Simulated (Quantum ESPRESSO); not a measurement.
# NaCl: pressure against volume, fitted and tested on a withheld row

The database entry behind the starting cell differs from later determinations by our own check (an axis about 0.4 % short against later determinations), so it need not match the best structure at ambient conditions.

System: NaCl, 1 Na and 1 Cl in the cell, space group Fm-3m. From the study “NaCl (Fm-3m): the optical phonon under strain”.

Method: DFT LDA, scalar-relativistic, plane waves, PseudoDojo norm-conserving pseudopotentials (Quantum ESPRESSO 7.5). Settings shared by all rows: cutoff 97 Ry, 8×8×8 k-mesh, fixed occupations, SCF threshold 1.00e-12 Ry.

Each row is one run; the cell is scaled evenly and the fractional positions agree within 0.0002.

Computed values, one withheld (times on 4 MPI ranks of Arm Neoverse V2, shared host):

```tsv
volume (Å³/atom)	pressure (GPa)	time
19.187	2.299	6.1 s
19.8	1.050	6.5 s
20.412	-0.001	6.3 s
21.024	?	7.2 s
21.637	-1.630	6.7 s
```

What pressure should the row at volume = 21.024 Å³/atom hold? Fit a suitable law to the other rows.

**Law.** The bulk modulus is B = −dP/d ln V, and it changes with volume, so the pressure is fitted as a parabola in u = ln(V/20.412). In symbols, P = c0 + c1 u + c2 u², with pressure in GPa.

**Fit.** Least squares on 4 rows gives c0 = -0.0040438, c1 = -32.3993 and c2 = 77.3881.

```tsv
volume (Å³/atom)	u	computed	fit	computed − fit
19.187	-0.06189	2.299	2.2976	0.0014
19.8	-0.030441	1.050	1.0539	-0.0039
20.412	0	-0.001	-0.0040	0.0030
21.637	0.058282	-1.630	-1.6295	-0.0005
```

At V = 20.412, where u = 0, the slope gives B = −dP/d ln V = 32.4 GPa. The fit crosses zero pressure at u = -1.3e-4, V = 20.41 Å³/atom.

**Prediction.** At volume = 21.024 Å³/atom, u = 0.029542, so the law predicts -0.8936 GPa. The computed value is -0.885 GPa, 0.0086 above the prediction (1.0 % of it). The row lies between fitted rows, so this is an interpolation.

[Host names and launcher messages were left out of these logs when they were recorded.]

[Logs are printed without paths, hosts, clocks, repeated set-up lines and the standing remarks that a program may print on its own settings, such as how far it seeks lower states.]

[Hosts, paths, dates, database ids (printed as entryN), source tags and the programs' standing remarks are cut or masked in the printed files.]
